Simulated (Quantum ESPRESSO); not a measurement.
# CaS (Oldhamite): how dense a q mesh, part 2 of 4

Wanted: the dispersion of CaS (Oldhamite) from q meshes of several sizes.

Quantum ESPRESSO 7.5; DFT LDA, scalar-relativistic, plane waves, PseudoDojo stringent norm-conserving pseudopotentials.

So far. Step 2 (A probe with smearing): A gap of 2.1 eV opens on this mesh, so the crystal is taken as an insulator; the start stands at -3.9 GPa. Step 4 (Self-consistent run for the response): The cell stands at -0.0030 GPa, close enough for phonons. The relaxed cell has a = 5.562 Å (conventional setting).

The database entry behind the starting cell differs from later determinations by our own check (0.1 to 0.3 % short, probably kX units), so it need not match the best structure at ambient conditions.

### 5. Phonons on a q mesh

Linear response treats each wavevector in the unit cell, with no supercell; the 4×4×4 mesh fixes the range of the force constants to be had.

ph.in reads:

```
phonons
&INPUTPH
  prefix = 'x'
  outdir = './tmp'
  fildyn = 'x.dyn'
  tr2_ph = 1.0d-18
  epsil  = .true.
  ldisp  = .true.
  nq1    = 4
  nq2    = 4
  nq3    = 4
/
```

Command:

```console
$ OMP_NUM_THREADS=1 mpirun -n 4 ph.x -nk 4 -in ph.in > ph.out
```

Numbers of over 12 decimals in the logs are rounded to 6 here.

What it wrote:

```text
[banners, grids, parts of the stress and lines that vanish by symmetry left out]
[banner, memory and clock lines left out]
Program PHONON v.7.5

[...]
Exchange-correlation= PW
                           (   1   4   0   0   0   0   0)
[...]
(   8 q-points):
[...]
kinetic-energy cut-off    =      72.0000  Ry
     charge density cut-off    =     288.0000  Ry
     convergence threshold     =      1.0E-18
[...]
Exchange-correlation= PW
                           (   1   4   0   0   0   0   0)
[...]
q = (   0.0000000   0.0000000   0.0000000 )
     49 Sym.Ops. (with q -> -q+G )
     G cutoff =  402.9895  (  23973 G-vectors)     FFT grid: ( 45, 45, 45)
     number of k points=    29
[...]
Mode symmetry, O_h (m-3m)  point group:
[...]
Dielectric constant
[...]
End of electric fields calculation
          Dielectric constant in cartesian axis
          (       5.424893993      -0.000000000      -0.000000000 )
          (      -0.000000000       5.424893993       0.000000000 )
          (      -0.000000000       0.000000000       5.424893993 )
          Effective charges (d Force / dE) in cartesian axis without acoustic sum rule applied (asr)
           atom    1  Ca    Mean Z*:        2.35704
      Ex  (        2.35704        0.00000        0.00000 )
      Ey  (        0.00000        2.35704       -0.00000 )
      Ez  (        0.00000       -0.00000        2.35704 )
           atom    2  S     Mean Z*:       -2.36082
      Ex  (       -2.36082        0.00000        0.00000 )
      Ey  (        0.00000       -2.36082       -0.00000 )
      Ez  (        0.00000       -0.00000       -2.36082 )
          Effective charges Sum: Mean:       -0.00378
[...]
Effective charges (d Force / dE) in cartesian axis with asr applied:
           atom    1  Ca    Mean Z*:        2.35893
[...]
atom    2  S     Mean Z*:       -2.35893
[...]
Representation #   1 modes #   1   2   3
[...]
End of self-consistent calculation
     Convergence has been achieved
     Representation #   2 modes #   4   5   6
[...]
End of self-consistent calculation
     Convergence has been achieved
[...]
Dielectric constant in cartesian axis
          (       5.424893993      -0.000000000      -0.000000000 )
          (      -0.000000000       5.424893993       0.000000000 )
          (      -0.000000000       0.000000000       5.424893993 )
          Effective charges (d Force / dE) in cartesian axis without acoustic sum rule applied (asr)
           atom    1  Ca    Mean Z*:        2.35704
      Ex  (        2.35704        0.00000        0.00000 )
      Ey  (        0.00000        2.35704       -0.00000 )
      Ez  (        0.00000       -0.00000        2.35704 )
           atom    2  S     Mean Z*:       -2.36082
      Ex  (       -2.36082        0.00000        0.00000 )
      Ey  (        0.00000       -2.36082       -0.00000 )
      Ez  (        0.00000       -0.00000       -2.36082 )
          Effective charges Sum: Mean:       -0.00378
[...]
Effective charges (d Force / dE) in cartesian axis with asr applied:
           atom    1  Ca    Mean Z*:        2.35893
[...]
atom    2  S     Mean Z*:       -2.35893
[...]
Effective charges (d P / du) in cartesian axis
[...]
q = (    0.000000000   0.000000000   0.000000000 )
[...]
freq (    1) =       0.032938 [THz] =       1.098689 [cm-1]
     freq (    2) =       0.032938 [THz] =       1.098689 [cm-1]
     freq (    3) =       0.032938 [THz] =       1.098689 [cm-1]
     freq (    4) =       7.272331 [THz] =     242.578848 [cm-1]
     freq (    5) =       7.272331 [THz] =     242.578848 [cm-1]
     freq (    6) =       7.272331 [THz] =     242.578848 [cm-1]
[...]
Mode symmetry, O_h (m-3m)  point group:
     freq (   1-   3) =          1.1  [cm-1]   --> T_1u G_15  G_4- I
     freq (   4-   6) =        242.6  [cm-1]   --> T_1u G_15  G_4- I
[...]
Mode symmetry, C_3v (3m)   point group:
[...]
Representation #   1 mode #   1
[...]
End of self-consistent calculation
     Convergence has been achieved
     Representation #   2 mode #   2
[...]
End of self-consistent calculation
     Convergence has been achieved
     Representation #   3 modes #   3   4
[...]
Convergence has been achieved
     Representation #   4 modes #   5   6
[...]
Convergence has been achieved
[...]
q = (   -0.176776695   0.176776695  -0.176776695 )
[...]
freq (    1) =       3.258000 [THz] =     108.675198 [cm-1]
     freq (    2) =       3.258000 [THz] =     108.675198 [cm-1]
     freq (    3) =       4.775930 [THz] =     159.307890 [cm-1]
     freq (    4) =       7.039216 [THz] =     234.802966 [cm-1]
     freq (    5) =       7.039216 [THz] =     234.802966 [cm-1]
     freq (    6) =      10.137451 [THz] =     338.148973 [cm-1]
[...]
Mode symmetry, C_3v (3m)   point group:
     freq (   1-   2) =        108.7  [cm-1]   --> E    L_3
     freq (   3-   3) =        159.3  [cm-1]   --> A_1  L_1
     freq (   4-   5) =        234.8  [cm-1]   --> E    L_3
     freq (   6-   6) =        338.1  [cm-1]   --> A_1  L_1
[...]
Mode symmetry, D_3d (-3m)  point group:
[...]
Representation #   1 mode #   1
[...]
Convergence has been achieved
     Representation #   2 modes #   2   3
[...]
Convergence has been achieved
     Representation #   3 mode #   4
[...]
Convergence has been achieved
     Representation #   4 modes #   5   6
[...]
Convergence has been achieved
[...]
q = (    0.353553391  -0.353553391   0.353553391 )
[...]
freq (    1) =       5.195325 [THz] =     173.297372 [cm-1]
     freq (    2) =       5.195325 [THz] =     173.297372 [cm-1]
[...]
Mode symmetry, D_3d (-3m)  point group:
     freq (   1-   2) =        173.3  [cm-1]   --> E_u  L_3'
     freq (   3-   4) =        209.2  [cm-1]   --> E_g  L_3
     freq (   5-   5) =        271.8  [cm-1]   --> A_1g L_1
     freq (   6-   6) =        284.5  [cm-1]   --> A_2u L_2'
[...]
Mode symmetry, C_4v (4mm)  point group:
[...]
Convergence has been achieved
[...]
Convergence has been achieved
[...]
Convergence has been achieved
[...]
Convergence has been achieved
[...]
q = (    0.000000000   0.353553391   0.000000000 )
[...]
Mode symmetry, C_4v (4mm)  point group:
     freq (   1-   2) =         90.1  [cm-1]   --> E    G_5 D_5
     freq (   3-   3) =        192.1  [cm-1]   --> A_1  G_1 D_1
     freq (   4-   5) =        247.8  [cm-1]   --> E    G_5 D_5
     freq (   6-   6) =        288.4  [cm-1]   --> A_1  G_1 D_1
[...]
Mode symmetry, C_s (m)     point group:
[...]
q = (    0.530330086  -0.176776695   0.530330086 )
[...]
Mode symmetry, C_s (m)     point group:
     freq (   1-   1) =        143.6  [cm-1]   --> A''
     freq (   2-   2) =        169.1  [cm-1]   --> A'
     freq (   3-   3) =        202.9  [cm-1]   --> A'
     freq (   4-   4) =        235.0  [cm-1]   --> A''
     freq (   5-   5) =        251.4  [cm-1]   --> A'
     freq (   6-   6) =        273.4  [cm-1]   --> A'
[...]
Mode symmetry, C_2v (mm2)  point group:
[...]
q = (    0.353553391   0.000000000   0.353553391 )
[...]
Mode symmetry, C_2v (mm2)  point group:
     freq (   1-   1) =        133.9  [cm-1]   --> B_2  D_4  S_4
     freq (   2-   2) =        169.8  [cm-1]   --> B_1  D_3  S_3
     freq (   3-   3) =        212.0  [cm-1]   --> B_1  D_3  S_3
     freq (   4-   4) =        227.7  [cm-1]   --> A_1  D_1  S_1
     freq (   5-   5) =        255.5  [cm-1]   --> B_2  D_4  S_4
     freq (   6-   6) =        281.9  [cm-1]   --> A_1  D_1  S_1
[...]
Mode symmetry, D_4h(4/mmm) point group:
[...]
Convergence has been achieved
[...]
Convergence has been achieved
[...]
Convergence has been achieved
[...]
Convergence has been achieved
[...]
q = (    0.000000000  -0.707106781   0.000000000 )
[...]
freq (    5) =       7.503315 [THz] =     250.283641 [cm-1]
     freq (    6) =       8.008156 [THz] =     267.123316 [cm-1]
[...]
Mode symmetry, D_4h(4/mmm) point group:
     freq (   1-   2) =        122.3  [cm-1]   --> E_u  X_5' M_5'
     freq (   3-   3) =        185.2  [cm-1]   --> A_2u X_4' M_4'
     freq (   4-   5) =        250.3  [cm-1]   --> E_u  X_5' M_5'
     freq (   6-   6) =        267.1  [cm-1]   --> A_2u X_4' M_4'
[...]
Mode symmetry, D_2d (-42m) point group:
[...]
Representation #   1 mode #   1
[...]
Convergence has been achieved
     Representation #   2 mode #   2
[...]
Convergence has been achieved
     Representation #   3 modes #   3   4
[...]
End of self-consistent calculation
     Convergence has been achieved
     Representation #   4 modes #   5   6
[...]
End of self-consistent calculation
     Convergence has been achieved
[...]
q = (   -0.353553391  -0.707106781   0.000000000 )
[...]
freq (    1) =       4.823342 [THz] =     160.889356 [cm-1]
     freq (    2) =       4.823342 [THz] =     160.889356 [cm-1]
     freq (    3) =       6.175128 [THz] =     205.980090 [cm-1]
     freq (    4) =       6.944500 [THz] =     231.643578 [cm-1]
     freq (    5) =       7.806617 [THz] =     260.400709 [cm-1]
     freq (    6) =       7.806617 [THz] =     260.400709 [cm-1]
[...]
Mode symmetry, D_2d (-42m) point group:
     freq (   1-   2) =        160.9  [cm-1]   --> E    X_5  W_3
     freq (   3-   3) =        206.0  [cm-1]   --> B_2  X_3  W_2
     freq (   4-   4) =        231.6  [cm-1]   --> A_1  X_1  W_1
     freq (   5-   6) =        260.4  [cm-1]   --> E    X_5  W_3
```

It took 46 min on 4 MPI ranks of Arm Neoverse V2, shared host; 3.1 h of CPU time.

This step gave:

- miss of the charge sum rule: 0.003780 e
- largest acoustic frequency at the zone centre before the sum rule: 1.1 cm⁻¹
- highest optical zone-centre mode (no LO-TO term): 242.6 cm⁻¹
- lowest optical zone-centre mode: 242.6 cm⁻¹
- mean high-frequency dielectric constant: 5.425
- largest Born charge in size (third of the trace): 2.361 e
- lowest mode on the q mesh (acoustic ones at the zone centre apart): 90.11 cm⁻¹

Frequencies (cm⁻¹) at each irreducible wavevector; negative means imaginary. Frequencies by wavevector:

| q (fractions) | star | mode 1 | mode 2 | mode 3 | mode 4 | mode 5 | mode 6 |
| --- | --- | --- | --- | --- | --- | --- | --- |
| 0 0 0 | 1 | 1.1 | 1.1 | 1.1 | 242.6 | 242.6 | 242.6 |
| 0 0 0.25 | 8 | 108.7 | 108.7 | 159.3 | 234.8 | 234.8 | 338.1 |
| 0 0 -0.5 | 4 | 173.3 | 173.3 | 209.2 | 209.2 | 271.8 | 284.5 |
| 0 0.25 0.25 | 6 | 90.11 | 90.11 | 192.1 | 247.8 | 247.8 | 288.4 |
| 0 0.25 -0.5 | 24 | 143.6 | 169.1 | 202.9 | 235.1 | 251.4 | 273.4 |
| 0 0.25 -0.25 | 12 | 133.9 | 169.8 | 212 | 227.7 | 255.5 | 281.9 |
| 0 -0.5 -0.5 | 3 | 122.3 | 122.3 | 185.2 | 250.3 | 250.3 | 267.1 |
| 0.25 -0.5 -0.25 | 6 | 160.9 | 160.9 | 206 | 231.6 | 260.4 | 260.4 |

Born charge (rows field, columns displacement), before the sum rule (e), principal values of the symmetric part by kind of site:

| atom | atoms with these values | low | middle | high | mean |
| --- | --- | --- | --- | --- | --- |
| Ca1 | 1 | 2.36 | 2.36 | 2.36 | 2.36 |
| S2 | 1 | -2.36 | -2.36 | -2.36 | -2.36 |

In full for Ca1:

```
2.36 0.00 0.00
0.00 2.36 0.00
0.00 0.00 2.36
```

High-frequency dielectric tensor:

```
5.42 0.00 0.00
0.00 5.42 0.00
0.00 0.00 5.42
```

The acoustic modes at Γ come out as far as 1.1 cm⁻¹ from zero, where they should vanish, a small numerical error; the Born charges miss their sum rule by 0.0038 e, which is good.

### 6. Force constants in real space

The dynamical matrices of the mesh are Fourier-transformed to force constants in real space, after the long-range dipole part is taken out.

q2r.in reads:

```
&INPUT
  fildyn = 'x.dyn'
  zasr   = 'simple'
  flfrc  = 'x.fc'
/
```

Command:

```console
$ q2r.x < q2r.in > q2r.out
```

What it wrote:

```text
[banners, grids, parts of the stress and lines that vanish by symmetry left out]
[banner, memory and clock lines left out]
Program Q2R v.7.5

  reading grid info from file x.dyn0

  reading force constants from file x.dyn1
 macroscopic fields = T
   5.42489  -0.00000  -0.00000
  -0.00000   5.42489   0.00000
[...]
na=            1
[...]
na=            2
[...]
0.00000  -2.36082  -0.00000
   0.00000  -0.00000  -2.36082
  alpha Ewald:    1.399269
  nqs=            1
 q=   0.00000000  0.00000000  0.00000000
  reading force constants from file x.dyn2
  alpha Ewald:    1.399269
  nqs=            8
 q=  -0.17677670  0.17677670 -0.17677670
[...]
reading force constants from file x.dyn7
  alpha Ewald:    1.399269
  nqs=            3
[...]
reading force constants from file x.dyn8
  alpha Ewald:    1.399269
  nqs=            6
[...]
q=  -0.70710678 -0.35355339  0.00000000
 q=  -0.00000000 -0.35355339 -0.70710678

      q-space grid ok, #points =   64

      fft-check warning: sum of imaginary terms = 2.518150E-09
```

Wall time 0.47 s (1 thread).

### 7. Dispersion

From the force constants any wavevector is cheap; points of the mesh come back as solved, but for the sum rule and, in polar crystals, the LO-TO term at Γ; the rest is interpolation.

matdyn.in reads:

```
&INPUT
  asr              = 'simple'
  flfrc            = 'x.fc'
  flfrq            = 'x.freq'
  flvec            = 'x.modes'
  q_in_band_form   = .true.
  q_in_cryst_coord = .true.
/
8
  0.0000000   0.0000000   0.0000000  12  ! GAMMA
 -0.0000000   0.5000000   0.5000000  12  ! X
 -0.0000000   0.6250000   0.3750000   1  ! U
 -0.3750000   0.3750000   0.0000000  12  ! K
  0.0000000   0.0000000   0.0000000  12  ! GAMMA
 -0.0000000   0.5000000  -0.0000000  12  ! L
 -0.2500000   0.5000000   0.2500000  12  ! W
 -0.0000000   0.5000000   0.5000000   1  ! X
```

Command:

```console
$ matdyn.x -in matdyn.in > matdyn.out
```

What it wrote:

```text
[banner, memory and clock lines left out]
Program MATDYN v.7.5

 mass for atomic type   1 not given; uses mass from file x.fc
 mass for atomic type   2 not given; uses mass from file x.fc
```

The job ended after 0.47 s (1 thread).

This step gave:

* lowest frequency on the path: 0 cm⁻¹

Matdyn.x, sum rule simple. Phonon branches along the path, in cm⁻¹:

| point | branch 1 | branch 2 | branch 3 | branch 4 | branch 5 | branch 6 |
| --- | --- | --- | --- | --- | --- | --- |
| Γ | 0 | 0 | 0 | 243 | 243 | 353 |
| halfway | 90 | 90 | 192 | 248 | 248 | 288 |
| X | 122 | 122 | 185 | 250 | 250 | 267 |
| halfway | 130 | 143 | 182 | 246 | 256 | 266 |
| U | 150 | 174 | 188 | 235 | 263 | 263 |
| jump to K | 150 | 174 | 188 | 235 | 263 | 263 |
| halfway | 107 | 140 | 187 | 222 | 252 | 314 |
| Γ | 0 | 0 | 0 | 243 | 243 | 353 |
| halfway | 109 | 109 | 159 | 235 | 235 | 338 |
| L | 173 | 173 | 209 | 209 | 272 | 284 |
| halfway | 167 | 168 | 221 | 222 | 260 | 267 |
| W | 161 | 161 | 206 | 232 | 260 | 260 |
| halfway | 136 | 160 | 180 | 248 | 254 | 265 |
| X | 122 | 122 | 185 | 250 | 250 | 267 |

The phonon branches as a text plot (rows in cm⁻¹):

```
    346 |***                       *********
    331 |   **                   **         ***
    316 |                       *              *
    302 |     *                *                *
    287 |      *              *                  ***
    272 |       *   *****                        ******       ***
    257 |        *** *************                   ************
    243 |************ ****   *    **********    *           ****
    228 |                 *** * ***         ****     *******
    213 |       ***       ******                ****** ****
    199 |      *   *                          *            *
    184 |           ******      *            *              *****
    169 |     *          ******  *               ********* ***
    154 |               * ***  *            *  **        **** *
    140 |    *         ***   ** * *        *  *              * *
    125 |          *****       * *           *                ***
    110 |   *    **             *  *      * *
     96 |      **                **        *
     81 |     *                   **     **
     66 |  * *                      *
     51 |   *                      **   **
     37 | **                        *** *
     22 | *                          **
      7 |*                             *
         Γ           X  U|K            Γ         L        W     X
```

All branches are real along the path.

### 8. Sums over the zone

Sums over the zone need many more wavevectors than were solved, so the interpolation is sampled on a dense mesh.

matdyn.in reads:

```
&INPUT
  asr    = 'simple'
  flfrc  = 'x.fc'
  dos    = .true.
  fldos  = 'x.dos'
  nk1    = 14
  nk2    = 14
  nk3    = 14
  deltaE = 1.0
/
```

Command:

```console
$ matdyn.x -in matdyn.in > matdyn.out
```

What it wrote:

```text
[banner, memory and clock lines left out]
Program MATDYN v.7.5

 mass for atomic type   1 not given; uses mass from file x.fc
 mass for atomic type   2 not given; uses mass from file x.fc
```

The job ended after 2.4 s (1 thread).

This step gave:

```yaml
share_of_modes_beyond_3i_cm_minus1_on_the_dense_interpolated_mesh: 0
zero_point_energy_per_atom: 38.68 meV
heat_capacity_at_300_k: 22.86 J/(mol atoms K)
vibrational_entropy_at_300_k: 27.27 J/(mol atoms K)
```

The phonon density of states has structure finer than the step of the table below, so its rows give means over 10 cm⁻¹, whole bins alone (the curve runs from 0 to 354 cm⁻¹). Peaks (cm⁻¹: height): total 158.0: 0.0392, 172.0: 0.0694, 212.0: 0.0789, 248.0: 0.0730, 258.0: 0.0668, 264.0: 0.0758; Ca 172.0: 0.0586, 212.0: 0.0225, 248.0: 0.0292, 258.0: 0.0291, 264.0: 0.0197; S 170.0: 0.0133, 212.0: 0.0564, 248.0: 0.0438, 258.0: 0.0377, 264.0: 0.0561.

Tetrahedra. Table of phonon density of states by wavenumber; means over each step; values in 1/cm⁻¹/cell:

| wavenumber (cm⁻¹) | total | Ca | S |
| --- | --- | --- | --- |
| 10 | 1.6e-5 | 1.0e-5 | 6.5e-6 |
| 20 | 6.5e-5 | 3.5e-5 | 2.8e-5 |
| 30 | 2.6e-4 | 1.5e-4 | 1.2e-4 |
| 40 | 6.5e-4 | 3.6e-4 | 2.9e-4 |
| 50 | 0.00110 | 6.2e-4 | 4.8e-4 |
| 60 | 0.00183 | 0.00103 | 7.9e-4 |
| 70 | 0.00279 | 0.00159 | 0.00120 |
| 80 | 0.00408 | 0.00235 | 0.00172 |
| 90 | 0.00575 | 0.00336 | 0.00239 |
| 100 | 0.00834 | 0.00495 | 0.00339 |
| 110 | 0.0109 | 0.00661 | 0.00433 |
| 120 | 0.0161 | 0.00991 | 0.00619 |
| 130 | 0.0219 | 0.0138 | 0.00814 |
| 140 | 0.0245 | 0.0159 | 0.00852 |
| 150 | 0.0289 | 0.0197 | 0.00916 |
| 160 | 0.0329 | 0.0241 | 0.00887 |
| 170 | 0.0483 | 0.0397 | 0.00854 |
| 180 | 0.00761 | 0.00546 | 0.00215 |
| 190 | 0.0117 | 0.00745 | 0.00425 |
| 200 | 0.0168 | 0.0101 | 0.00672 |
| 210 | 0.0466 | 0.0179 | 0.0288 |
| 220 | 0.0202 | 0.00547 | 0.0148 |
| 230 | 0.0438 | 0.0147 | 0.0290 |
| 240 | 0.0532 | 0.0211 | 0.0321 |
| 250 | 0.0575 | 0.0231 | 0.0344 |
| 260 | 0.0549 | 0.0195 | 0.0354 |
| 270 | 0.0265 | 0.00747 | 0.0191 |
| 280 | 0.0128 | 0.00534 | 0.00742 |
| 290 | 0.0100 | 0.00472 | 0.00532 |
| 300 | 0.00778 | 0.00363 | 0.00416 |
| 310 | 0.00657 | 0.00306 | 0.00351 |
| 320 | 0.00556 | 0.00257 | 0.00299 |
| 330 | 0.00457 | 0.00209 | 0.00247 |
| 340 | 0.00338 | 0.00153 | 0.00185 |

Harmonic thermodynamic functions per atom, summed over the density of states scaled to three modes an atom; melting is ignored. Thermodynamic functions:

| T (K) | F_vib (meV/atom) | S (J/mol-atom/K) | C_V (J/mol-atom/K) |
| --- | --- | --- | --- |
| 0 | 38.68 | 0 | 0 |
| 50 | 38.54 | 1.176 | 3.597 |
| 100 | 36.64 | 6.582 | 12.68 |
| 200 | 23.46 | 18.41 | 20.59 |
| 300 | -0.45 | 27.27 | 22.86 |
| 400 | -32.33 | 33.98 | 23.73 |
| 500 | -70.42 | 39.33 | 24.16 |
| 600 | -113.5 | 43.76 | 24.39 |
| 700 | -160.9 | 47.53 | 24.54 |
| 800 | -211.9 | 50.81 | 24.63 |
| 900 | -266.1 | 53.72 | 24.7 |
| 1000 | -323.1 | 56.32 | 24.74 |

At 300 K the heat capacity has reached 92 % of the Dulong-Petit value.

(Part 2 of 4 ends here.)

[Host names and launcher messages were left out of these logs when they were recorded.]

[Logs are printed without paths, hosts, clocks, repeated set-up lines and the standing remarks that a program may print on its own settings, such as how far it seeks lower states.]

[Hosts, paths, dates, database ids (printed as entryN), source tags and the programs' standing remarks are cut or masked in the printed files.]
